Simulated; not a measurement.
## Angle-resolved view of trilayer T-CdI2

Wanted: the bands by layer, the work function or ionisation potential, and valence spectra of trilayer T-CdI2. Spin–orbit coupling is left out of the bands unless a step names it.

Method: DFT, PBE, plane-wave PAW, default files, scalar-relativistic.

### 1. Starting point

It takes space group P-3m1 (No. 164, trigonal). Conventional cell: a = 4.244 Å, b = 4.244 Å, c = 6.859 Å, α = 90.00°, β = 90.00°, γ = 120.00°. Nearest to I lie 3 Cd at 2.99 Å. Cd has 6 I at 2.99 Å nearest. Farther neighbours and most contacts between anions are not listed.

### 2. The crystal that the slab is cut from

The crystal itself, as given and without relaxation, is the reference for what the surface changes.

Contents of input.yaml:

```yaml
crystal:
  lattice:
    - [4.244, 0.0, 0.0]
    - [-2.122, 3.6754118137, 0.0]
    - [0.0, 0.0, 6.859]
  atoms:
    - { symbol: I, position: [0.6666666667, 0.3333333333, 0.7508] }
    - { symbol: I, position: [0.3333333333, 0.6666666667, 0.2492] }
    - { symbol: Cd, position: [0.0, 0.0, 0.0] }
kpoints:
  mp_grid: { grid: [6, 6, 4] }
scf:
  occupations: { method: fermi_dirac, width: 0.02 }
  n_extra_bands: 12
hamiltonian:
  xc: pbe
  pseudopotentials: { kind: paw }
output:
  forces: true
  stress: true
  dos:
    projected: true
    de: 0.05
    e_range: [-30, 12]
    nscf_kmesh: { grid: [12, 12, 6] }
```

Launch:

```
> dft run input.yaml --threads 4 --pin off --max-ram 14336MiB --backend cpu --events-out ev --progress --plain --runs-dir out
```

Numbers of over 12 decimals in the logs are rounded to 6 here.

Log:

```text
scf.n_extra_bands = 12 over 27 filled bands (N_el = 54.0): the run solves 39 bands
Engine: dft, aarch64-unknown-linux-gnu
Pseudopotentials: kind: paw
Pseudopotential: I, paw, valence charge 17, recommended cutoff 420 eV (normal), I.paw
Pseudopotential: Cd, paw, valence charge 20, recommended cutoff 420 eV (normal), Cd.paw
Functional definition: PBE
  parameter kappa = 0.804
  parameter beta = 0.066725
  exchange = pbe_x(kappa = kappa, mu = beta*pi^2/3)
  correlation = pbe_c(beta = beta)
Crystal: 3 atoms, lattice volume = 106.990 Å³
Basis set: ecut = 420 eV, 2081 PW (Γ), exchange–correlation on 60×60×96 points (8 copies of the dense FFT grid, shifted against one another)
Bands: 39, of which v1, the nominal top of the filled ones, is band 27 counted from 1 (26 counted from 0)
Symmetry: 12 space group operations
Space group: P-3m1 (ITA 164), of the structure as read, at distance tolerance 4.7e-5 Å
k-points: 24 of 144
Non-local potential: I, projectors of the file, l = 0: 2, l = 1: 2, l = 2: 2, l = 3: 2
Non-local potential: Cd, projectors of the file, l = 0: 3, l = 1: 2, l = 2: 2, l = 3: 1
PAW form: soft (Blöchl's): semilocal exchange-correlation on the pseudo side does not see the compensation charge
PAW one-centre angular grid: I, 590 points (default); XC on 64 Gauss nodes
PAW one-centre angular grid: Cd, 590 points (default); XC on 64 Gauss nodes
Initial density: superposition of atomic densities (neutral atoms: chi_scale 0, normalization atom), corrected by the library's trained network
Initial wavefunctions: pseudopotential atomic-orbital guess
Functional: x = pbe(κ = 0.804, μ = 0.219515), c = pbe(β = 0.066725)
SCF iter   1: F=—  HF=-23281.987901 eV  |F-HF|=—  |Δ(HF+E_count)|=         —  Δρ=5.90e-4  dr2=3.56e-4  ethr=1.77e-3  ⟨swp⟩=7.8  Hψ=4712  notcnv=0  defer=35
preconditioner: auto → Resta (q_TF=auto, 2.434 Å⁻¹)  ε∞=2.7  [insulator: Δε(μ)=2.397 eV  Ē_g=13.998 eV  σ=0.020 eV  W_gap=1.00  n_scr=22 (ndim 8)  ℏωp=18.3 eV  f_vac=0.132  D(μ)=0.00/eV (n_scr^D=0)  ε∞_Penn≈2.7]
SCF iter   2: F=—  HF=-23281.987983 eV  |F-HF|=—  |Δ(HF+E_count)|=   8.15e-5  Δρ=3.88e-4  dr2=3.50e-4  ethr=6.60e-7  ⟨swp⟩=3.0  Hψ=2104  notcnv=0  defer=111
SCF iter   3: F=—  HF=-23281.988048 eV  |F-HF|=—  |Δ(HF+E_count)|=   6.59e-5  Δρ=1.73e-4  dr2=2.90e-5  ethr=6.48e-7  ⟨swp⟩=2.0  Hψ=940  notcnv=0  defer=111
SCF iter   4: F=—  HF=-23281.988063 eV  |F-HF|=—  |Δ(HF+E_count)|=   1.46e-5  Δρ=6.30e-5  dr2=4.68e-6  ethr=5.36e-8  ⟨swp⟩=2.0  Hψ=1353  notcnv=0  defer=111
SCF iter   5: F=—  HF=-23281.988071 eV  |F-HF|=—  |Δ(HF+E_count)|=   8.46e-6  Δρ=2.87e-5  dr2=1.19e-6  ethr=8.67e-9  ⟨swp⟩=2.4  Hψ=1231  notcnv=0  defer=111
SCF iter   6: F=—  HF=-23281.988073 eV  |F-HF|=—  |Δ(HF+E_count)|=   1.82e-6  Δρ=1.79e-5  dr2=6.77e-7  ethr=2.21e-9  ⟨swp⟩=2.0  Hψ=1089  notcnv=0  defer=111
SCF iter   7: F=—  HF=-23281.988073 eV  |F-HF|=—  |Δ(HF+E_count)|=   9.96e-8  Δρ=9.00e-6  dr2=2.84e-7  ethr=1.25e-9  ⟨swp⟩=2.1  Hψ=919  notcnv=0  defer=111
SCF iter   8: F=-23281.988073 eV  HF=-23281.988073 eV  |F-HF|=1.86e-8  |Δ(HF+E_count)|=   3.26e-8  Δρ=2.59e-6  dr2=2.45e-8  ethr=1.85e-10  ⟨swp⟩=9.7  Hψ=4752  notcnv=0
SCF 1 converged in 8 iterations: F = -23281.988073 eV  dr2 = 2.45e-8
  greatest PAW one-centre occupation: 1.000 electrons in one spin orbital (limit 2), on the Cd atom at site 2 (counted from 0), in its partial waves of l = 0
NSCF: frozen V_eff on 100 k-points
SCF converged after 8 iterations
Free energy (F): -23281.988073 eV
Harris-Foulkes:  -23281.988073 eV  (|F-HF|=1.86e-8)
Internal energy: -23281.988073 eV  (E = F + TS)
E sigma→0 (E₀):  -23281.988073 eV
Fermi energy:    7.441764 eV
--- Per-component energies (eV) ---
  E_band       = -1256.917499
  E_kinetic    = 882.395687
  E_local      = -8376.982476  (includes V_loc(G=0)·N_el)
  E_nonlocal   = -147.311964
  E_hartree    = 4118.677970
  E_xc         = -432.298834
  E_vxc        = -478.048055  (∫ρ·V_xc dr)
  E_paw        = -13716.484859  (= ΣΔE_a)
  E_vpaw       = -1374.326863  (= ΣTr[D̂ρ^β])
  E_aug_tail   = 0.000027  (compensation charges beyond the density's cutoff)
  E_ewald      = -5609.983623
  E_smearing   = -0.000000  (= −TS)
  E_closure    = -0.000000  (closes the sum)
  Σ components = -23281.988073   (vs F -23281.988073, Δ=0.00e0)
--- Forces (eV/Å), atoms counted from 1 ---
  atom   1  I     -0.00000000    -0.00000000    -0.12200406
  atom   2  I      0.00000000     0.00000000     0.12200406
  atom   3  Cd     0.00000000    -0.00000000     0.00000000
  max |Σ_I F_I| component: 1.58e-30 eV/Å
--- Stress (GPa, compression-positive) ---
        1.860298       0.000000       0.000000
        0.000000       1.860298       0.000000
        0.000000       0.000000       1.871425
  P = ⅓ Tr σ = 1.8640 GPa (18.640 kbar)
--- Band table (eV; the first three rows and the last of 24) ---
  k-point 0: bands = [... 23 lower, 5.9266, 6.0821, 6.0821, 6.1021, 8.7331, 10.7001, 12.5852, 12.5852, ... 8 higher]
  k-point 1: bands = [... 23 lower, 5.8503, 5.8503, 6.1699, 6.1699, 9.3352, 10.7361, 12.4776, 12.4776, ... 8 higher]
  k-point 2: bands = [... 23 lower, 5.8032, 5.8032, 6.2288, 6.2288, 9.8593, 10.7469, 12.3793, 12.3793, ... 8 higher]
  k-point 23: bands = [... 23 lower, 3.5779, 3.9497, 5.9734, 5.9734, 9.7180, 11.7865, 11.7865, 13.3422, ... 8 higher]
```

It took 5.4 s on 4 threads of Arm Neoverse V2, shared host; peak memory 0.48 GiB.

Numbers from this step:

```
free energy                                    : -23281.9881 eV
Fermi energy                                   : 7.442 eV
symmetry operations                            : 12
pressure                                       : 1.864 GPa
gap on the k-mesh                              : 2.400 eV
zero of energy                                 : valence-band maximum
share of occupied states in no projected shell : 0.0093 of the occupied states in the window
```

The spectra weight each projected shell by its atomic cross section (Dirac–Hartree–Slater) and angular factor, for linear light with the analyser at 0° from the polarisation. Broadening, on top of any smearing of the DOS itself: a Gaussian of 0.15 eV and a Lorentzian of 0.2 eV plus 0.05 times the binding energy (full widths), Fermi edge at 77 K. Curves are cut 10 eV under the photon energy, above any shell that the free atom's threshold puts out of reach, or at the lower edge of the window: 10.4 eV at 21.2 eV, 13.6 eV at 40.8 eV, 13.6 eV at 600 eV, 13.6 eV at 1486.7 eV and 13.6 eV at 5414.7 eV. Dipole terms alone, which is rough above 3 keV; no background, satellites or final-state effects.

Share of each shell in the spectrum's area (%), by photon energy:

```
shell  21.2 eV  40.8 eV  600 eV  1486.7 eV  5414.7 eV
 I 5s      0.0      1.0     8.0       12.0       30.6
 I 5p     87.6      9.7    14.9       24.1       41.0
Cd 5s      0.0      0.1     0.7        1.0        2.4
Cd 4d     12.2     89.1    76.4       62.8       26.0
```

### 3. Relaxation

System of this step: CdI2. The cell holds 9 atoms: 6 I and 3 Cd. Cell: a = 4.244 Å, b = 4.244 Å, c = 32.137 Å, α = 90.0°, β = 90.0°, γ = 120.0°. It derives from CdI2. How the cell was made: sheets cut from a layered crystal; 3 sheets. Regions: L1, 1 atom (1 I); L2, 1 atom (1 Cd); L3, 1 atom (1 I); mid, 1 atom (1 Cd); rest, 5 atoms (4 I and 1 Cd). Vacuum lies along c.

Levels and vacuum steps follow bond lengths, so the atoms are relaxed first. A dispersion term is on, which sets the spacing of the sheets.

Contents of input.yaml:

```yaml
crystal:
  lattice:
    - [4.244, 0.0, 0.0]
    - [-2.122, 3.675411814, 0.0]
    - [0.0, 0.0, 32.1365256]
  atoms:
    - { symbol: I, position: [0.333333333, 0.666666667, 0.766620695] }
    - { symbol: Cd, position: [0.0, 0.0, 0.713433153] }
    - { symbol: I, position: [0.666666667, 0.333333333, 0.660245612] }
    - { symbol: I, position: [0.333333333, 0.666666667, 0.553187542] }
    - { symbol: Cd, position: [0.0, 0.0, 0.5] }
    - { symbol: I, position: [0.666666667, 0.333333333, 0.446812458] }
    - { symbol: I, position: [0.333333333, 0.666666667, 0.339754388] }
    - { symbol: Cd, position: [0.0, 0.0, 0.286566847] }
    - { symbol: I, position: [0.666666667, 0.333333333, 0.233379305] }
kpoints:
  mp_grid: { grid: [6, 6, 1] }
scf:
  occupations: { method: fermi_dirac, width: 0.02 }
  n_extra_bands: 9
hamiltonian:
  xc: pbe
  pseudopotentials: { kind: paw }
  dispersion: d3bj
output:
  forces: true
  write_potential: true
  volumetric_format: []
relax:
  f_tol: 0.03
  max_steps: 45
```

Log:

```text
[...]
Crystal: 9 atoms, lattice volume = 501.280 Å³
Basis set: ecut = 420 eV, 9737 PW (Γ), exchange–correlation on 60×60×432 points (8 copies of the dense FFT grid, shifted against one another)
Bands: 90, of which v1, the nominal top of the filled ones, is band 81 counted from 1 (80 counted from 0)
Symmetry: 12 space group operations
[...]
k-points: 7 of 36
[...]
SCF iter   1: F=—  HF=-69848.728357 eV  |F-HF|=—  |Δ(HF+E_count)|=         —  Δρ=5.77e-4  dr2=1.54e-3  ethr=1.77e-3  ⟨swp⟩=12.0  Hψ=3081  notcnv=0  defer=1
[...]
SCF iter   6: F=-69848.732051 eV  HF=-69848.732053 eV  |F-HF|=1.53e-6  |Δ(HF+E_count)|=   2.57e-6  Δρ=1.37e-5  dr2=2.26e-6  ethr=1.35e-8  ⟨swp⟩=9.1  Hψ=4556  notcnv=0
SCF 1 converged in 6 iterations: F = -69848.732051 eV  dr2 = 2.26e-6
[...]
relax step   1: F+E_penalty+E_count = -69848.73205145 eV  Δ(F+E_penalty+E_count) = +0.000e0 eV  max|allowed force component| = 1.323e-1 eV/Å  Δτ_max = 0.0000 Å  (6 SCF iters, dr2 threshold 2.25e-5 eV, accepted)
[...]
iter 1 solved again at ethr=9.89e-6 eV; its pass at ethr=3.10e-3 eV (dr2=1.60e-2 eV) is discarded
[...]
SCF iter   6: F=-69848.732537 eV  HF=-69848.732537 eV  |F-HF|=2.13e-7  |Δ(HF+E_count)|=   9.91e-7  Δρ=5.52e-6  dr2=2.16e-7  ethr=6.75e-10  ⟨swp⟩=11.0  Hψ=4673  notcnv=0
SCF 2 converged in 6 iterations: F = -69848.732537 eV  dr2 = 2.16e-7
relax step   2: F+E_penalty+E_count = -69848.73253691 eV  Δ(F+E_penalty+E_count) = -4.855e-4 eV  max|allowed force component| = 1.320e-1 eV/Å  Δτ_max = 0.1132 Å  (6 SCF iters, dr2 threshold 1.09e-6 eV, accepted)
SCF iter   1: F=—  HF=-69848.741381 eV  |F-HF|=—  |Δ(HF+E_count)|=         —  Δρ=1.43e-3  dr2=5.73e-3  ethr=3.69e-5  ⟨swp⟩=6.7  Hψ=1779  notcnv=0  defer=21
[...]
SCF iter   6: F=-69848.741346 eV  HF=-69848.741346 eV  |F-HF|=2.68e-8  |Δ(HF+E_count)|=   1.86e-7  Δρ=3.72e-6  dr2=7.87e-8  ethr=6.72e-10  ⟨swp⟩=9.9  Hψ=4162  notcnv=0
SCF 3 converged in 6 iterations: F = -69848.741346 eV  dr2 = 7.87e-8
relax step   3: F+E_penalty+E_count = -69848.74134596 eV  Δ(F+E_penalty+E_count) = -8.809e-3 eV  max|allowed force component| = 4.961e-3 eV/Å  Δτ_max = 0.0709 Å  (6 SCF iters, dr2 threshold 1.09e-6 eV, accepted)
[...]
SCF iter   2: F=-69848.741346 eV  HF=-69848.741346 eV  |F-HF|=2.90e-8  |Δ(HF+E_count)|=   1.31e-7  Δρ=1.80e-6  dr2=1.80e-8  ethr=4.84e-11  ⟨swp⟩=8.9  Hψ=3724  notcnv=0
SCF 4 converged in 2 iterations: F = -69848.741346 eV  dr2 = 1.80e-8
relax step   4: F+E_penalty+E_count = -69848.74134599 eV  Δ(F+E_penalty+E_count) = -3.107e-8 eV  max|allowed force component| = 4.899e-3 eV/Å  Δτ_max = 0.0000 Å  (2 SCF iters, accepted)
NSCF: frozen V_eff on 7 k-points
the band table was solved once a step of the walk had ended and its energy, with any forces and stress, was formed, with the checks that follow a solve (3055 applications of the Hamiltonian). They found nothing against the state; the energy, forces and stress were not computed again (output.eigenvalues in the input reference)
SCF converged after 2 iterations
Free energy (F): -69848.741346 eV
[...]
Internal energy: -69848.741346 eV  (E = F + TS)
E sigma→0 (E₀):  -69848.741346 eV
Fermi energy:    2.924231 eV
[...]
--- Forces (eV/Å), atoms counted from 1 ---
  atom   1  I      0.00000000     0.00000000    -0.00025890
  atom   2  Cd     0.00000000    -0.00000000    -0.00489930
  atom   3  I      0.00000000    -0.00000000     0.00382662
  atom   4  I      0.00000000     0.00000000    -0.00122558
  atom   5  Cd     0.00000000     0.00000000     0.00000000
  atom   6  I      0.00000000    -0.00000000     0.00122558
  atom   7  I      0.00000000     0.00000000    -0.00382662
  atom   8  Cd     0.00000000     0.00000000     0.00489930
  atom   9  I      0.00000000    -0.00000000     0.00025890
  max |Σ_I F_I| component: 1.42e-17 eV/Å
--- Band table (eV; the first three rows and the last of 7) ---
  k-point 0: bands = [... 77 lower, 1.6991, 1.6991, 1.7373, 1.7373, 4.3249, 4.7090, 5.1566, 6.2449, ... 5 higher]
  k-point 1: bands = [... 77 lower, 1.5444, 1.5794, 1.6748, 1.7390, 4.9738, 5.0834, 5.2239, 6.8585, ... 5 higher]
  k-point 2: bands = [... 77 lower, 1.4186, 1.4433, 1.5454, 1.6415, 4.3728, 4.5919, 4.7842, 6.8021, ... 5 higher]
  k-point 6: bands = [... 77 lower, 1.0870, 1.0870, 1.3739, 1.3739, 4.4735, 4.7591, 5.0497, 7.3824, ... 5 higher]
--- Relaxed structure (4 steps of the walk, 4 accepted, 0 SCFs on fresh bases) ---
  F+E_penalty+E_count = -69848.74134599 eV   max|allowed force component| = 4.899e-3 eV/Å
  atoms:
    - { symbol: I, position: [0.333333, 0.666667, 0.766842] }
    - { symbol: Cd, position: [-3.4441554146249973e-19, 0, 0.712819] }
    - { symbol: I, position: [0.666667, 0.333333, 0.658928] }
    - { symbol: I, position: [0.333333, 0.666667, 0.553833] }
    - { symbol: Cd, position: [0, 0, 0.5] }
    - { symbol: I, position: [0.666667, 0.333333, 0.446167] }
    - { symbol: I, position: [0.333333, 0.666667, 0.341072] }
    - { symbol: Cd, position: [3.444155414624991e-19, 0, 0.287181] }
    - { symbol: I, position: [0.666667, 0.333333, 0.233158] }
```

The job ended after 17 s (4 threads; peak memory 1.3 GiB; 63 s of CPU time).

Step by step:

```
step  energy less that of the first step (eV)  largest force component (eV/Å)
   1                                   0.0000                          0.1323
   2                                  -0.0005                          0.1320
   3                                  -0.0093                          0.0050
   4                                  -0.0093                          0.0049
```

The run keeps the 12 symmetry operations that it works with, so distortions that break them were not tested.

The atoms that moved most (Å):

```
atom     dx     dy      dz  length
  I3  0.000  0.000  -0.042   0.042
  I7  0.000  0.000   0.042   0.042
  I6  0.000  0.000  -0.021   0.021
  I4  0.000  0.000   0.021   0.021
 Cd2  0.000  0.000  -0.020   0.020
 Cd8  0.000  0.000   0.020   0.020
  I1  0.000  0.000   0.007   0.007
  I9  0.000  0.000  -0.007   0.007
```

Numbers from this step:

* free energy: -69848.7413 eV
* Fermi energy: 2.924 eV
* gap on the k-mesh: 2.350 eV
* ionisation potential, upper face: 6.256 eV
* upper vacuum level less the lowest empty level (Kohn–Sham affinity): 3.905 eV
* ionisation potential, lower face: 6.256 eV

The relaxation ends 1.0 meV an atom lower, with a largest force component of 0.0049 eV/Å.

### 4. Bands by layer

The main run: bands along the zone's path, each state's share in the top and middle regions, the DOS and the planar potential.

Contents of input.yaml:

```yaml
crystal:
  lattice:
    - [4.2440000002, 0.0, 0.0]
    - [-2.1220000001, 3.6754118138, 0.0]
    - [0.0, 0.0, 32.1365256]
  atoms:
    - { symbol: I, position: [0.3333333333, 0.6666666667, 0.766841642] }
    - { symbol: Cd, position: [0.0, 0.0, 0.7128186271] }
    - { symbol: I, position: [0.6666666667, 0.3333333333, 0.6589282458] }
    - { symbol: I, position: [0.3333333333, 0.6666666667, 0.5538329081] }
    - { symbol: Cd, position: [0.0, 0.0, 0.5] }
    - { symbol: I, position: [0.6666666667, 0.3333333333, 0.4461670919] }
    - { symbol: I, position: [0.3333333333, 0.6666666667, 0.3410717542] }
    - { symbol: Cd, position: [0.0, 0.0, 0.2871813729] }
    - { symbol: I, position: [0.6666666667, 0.3333333333, 0.233158358] }
kpoints:
  mp_grid: { grid: [6, 6, 1] }
scf:
  occupations: { method: fermi_dirac, width: 0.02 }
  n_extra_bands: 17
hamiltonian:
  xc: pbe
  pseudopotentials: { kind: paw }
output:
  forces: true
  write_potential: true
  volumetric_format: []
  dos:
    projected: true
    de: 0.05
    e_range: [-30, 12]
    method: { smearing: { sigma: 0.12, scheme: gaussian } }
  eigenstates:
    kpoints:
      - [0.33333333, 0.33333333, 0.0]
      - [0.31666667, 0.31666667, 0.0]
      - [0.3, 0.3, 0.0]
      - [0.28333333, 0.28333333, 0.0]
      - [0.26666667, 0.26666667, 0.0]
      - [0.25, 0.25, 0.0]
      # [... 40 more points ...]
      - [0.36666667, 0.26666667, 0.0]
      - [0.35, 0.3, 0.0]
    e_range: [-8.0, 6.0]
    unfold:
      supercell_matrix: [[1, 0, 0], [0, 1, 0], [0, 0, 1]]
      layers:
        axis: 3
        edges: [0.108689, 0.314127, 0.419031, 0.580969, 0.685872, 0.89131]
```

Log:

```text
[...]
Crystal: 9 atoms, lattice volume = 501.280 Å³
Basis set: ecut = 420 eV, 9737 PW (Γ), exchange–correlation on 60×60×432 points (8 copies of the dense FFT grid, shifted against one another)
Bands: 98, of which v1, the nominal top of the filled ones, is band 81 counted from 1 (80 counted from 0)
Symmetry: 12 space group operations
[...]
k-points: 7 of 36
[...]
SCF iter   1: F=—  HF=-69845.996032 eV  |F-HF|=—  |Δ(HF+E_count)|=         —  Δρ=5.92e-4  dr2=1.84e-3  ethr=1.77e-3  ⟨swp⟩=11.6  Hψ=3226  notcnv=0  defer=8
[...]
SCF iter   8: F=-69846.000084 eV  HF=-69846.000084 eV  |F-HF|=2.51e-8  |Δ(HF+E_count)|=   1.13e-7  Δρ=2.36e-6  dr2=5.52e-8  ethr=6.17e-11  ⟨swp⟩=17.6  Hψ=6153  notcnv=0
SCF 1 converged in 8 iterations: F = -69846.000084 eV  dr2 = 5.52e-8
[...]
SCF converged after 8 iterations
Free energy (F): -69846.000084 eV
[...]
Internal energy: -69846.000084 eV  (E = F + TS)
E sigma→0 (E₀):  -69846.000084 eV
Fermi energy:    2.924200 eV
[...]
--- Forces (eV/Å), atoms counted from 1 ---
  atom   1  I      0.00000000     0.00000000     0.09789425
  atom   2  Cd     0.00000000    -0.00000000     0.02953516
  atom   3  I     -0.00000000    -0.00000000     0.01447100
  atom   4  I      0.00000000     0.00000000     0.00013070
  atom   5  Cd     0.00000000    -0.00000000     0.00000000
  atom   6  I     -0.00000000    -0.00000000    -0.00013070
  atom   7  I     -0.00000000     0.00000000    -0.01447100
  atom   8  Cd    -0.00000000     0.00000000    -0.02953516
  atom   9  I     -0.00000000    -0.00000000    -0.09789425
  max |Σ_I F_I| component: 1.62e-17 eV/Å
--- Band table (eV; the first three rows and the last of 7) ---
  k-point 0: bands = [... 77 lower, 1.6990, 1.6990, 1.7373, 1.7373, 4.3249, 4.7090, 5.1566, 6.2449, ... 13 higher]
  k-point 1: bands = [... 77 lower, 1.5443, 1.5794, 1.6748, 1.7389, 4.9738, 5.0835, 5.2239, 6.8585, ... 13 higher]
  k-point 2: bands = [... 77 lower, 1.4185, 1.4433, 1.5454, 1.6414, 4.3728, 4.5920, 4.7842, 6.8021, ... 13 higher]
  k-point 6: bands = [... 77 lower, 1.0869, 1.0869, 1.3738, 1.3738, 4.4734, 4.7591, 5.0497, 7.3823, ... 13 higher]
```

It took 34 s on 4 threads; peak memory 1.9 GiB.

Numbers from this step:

| Quantity | Value |
| --- | --- |
| free energy | -69846.0001 eV |
| share of occupied states in no projected shell | 0.0092 of the occupied states in the window |

A(k,E), total over k along the path and E. Zero: valence-band maximum.

Values in eV⁻¹, 12 rows by 16 columns, each cell a mean:
```
3.5 3.6 4.4 5.5 5.0 5.5 6.0 5.8 5.4 4.7 4.4 4.8 4.9 5.4 4.8 3.5
1.3 1.4 1.5 1.7 3.1 3.2 1.8 2.6 3.1 2.6 2.5 2.6 2.7 2.5 1.4 1.3
0.4 0.4 0.4 0.7 1.1 1.1 1.9 1.4 1.0 0.8 0.4 0.4 0.4 0.3 0.3 0.4
2.2 2.2 2.2 2.0 1.7 2.0 2.1 2.0 1.8 2.0 2.3 2.0 1.8 2.1 2.3 2.2
0.2 0.2 0.2 0.2 0.2 0.3 0.4 0.3 0.3 0.2 0.3 0.7 1.0 0.5 0.3 0.2
0.3 0.3 0.4 0.5 0.7 1.1 1.5 1.3 1.0 0.7 0.6 0.5 0.5 0.4 0.4 0.3
4.0 3.9 4.5 5.8 7.1 9.4 9.7 9.7 8.3 6.3 5.2 4.9 4.9 4.8 4.3 4.0
3.5 4.6 5.2 5.3 4.9 2.3 1.5 1.7 3.4 5.0 4.8 4.7 4.8 4.9 4.4 3.5
5.2 4.1 3.1 1.8 1.1 1.0 1.0 1.0 1.0 1.5 2.6 2.8 2.6 2.8 3.9 5.2
2.5 2.5 2.4 2.1 1.8 1.7 1.7 1.7 1.8 2.0 2.3 2.6 2.7 2.6 2.5 2.5
0.2 0.2 0.2 0.1 0.1 0.1 0.1 0.1 0.1 0.1 0.2 0.2 0.3 0.2 0.2 0.2
0.1 0.1 0.1 0.1 0.1 0.1 0.1 0.1 0.1 0.1 0.1 0.1 0.1 0.1 0.1 0.1
```
Columns: k along the path (Å⁻¹) from 0 to 2.34; rows upwards: E (eV) from -6.51 to 6.76.

(Part 1 of 3 ends here.)

[Logs are printed without paths, hosts, clocks, repeated set-up lines and the standing remarks that a program may print on its own settings, such as how far it seeks lower states.]

[Hosts, paths, dates, database ids (printed as entryN), source tags and the programs' standing remarks are cut or masked in the printed files.]

[Maps of the electrostatic potential energy from the program leave out the sawtooth potential of an applied field or a dipole correction, so their vacuum need not be flat; work functions include it.]
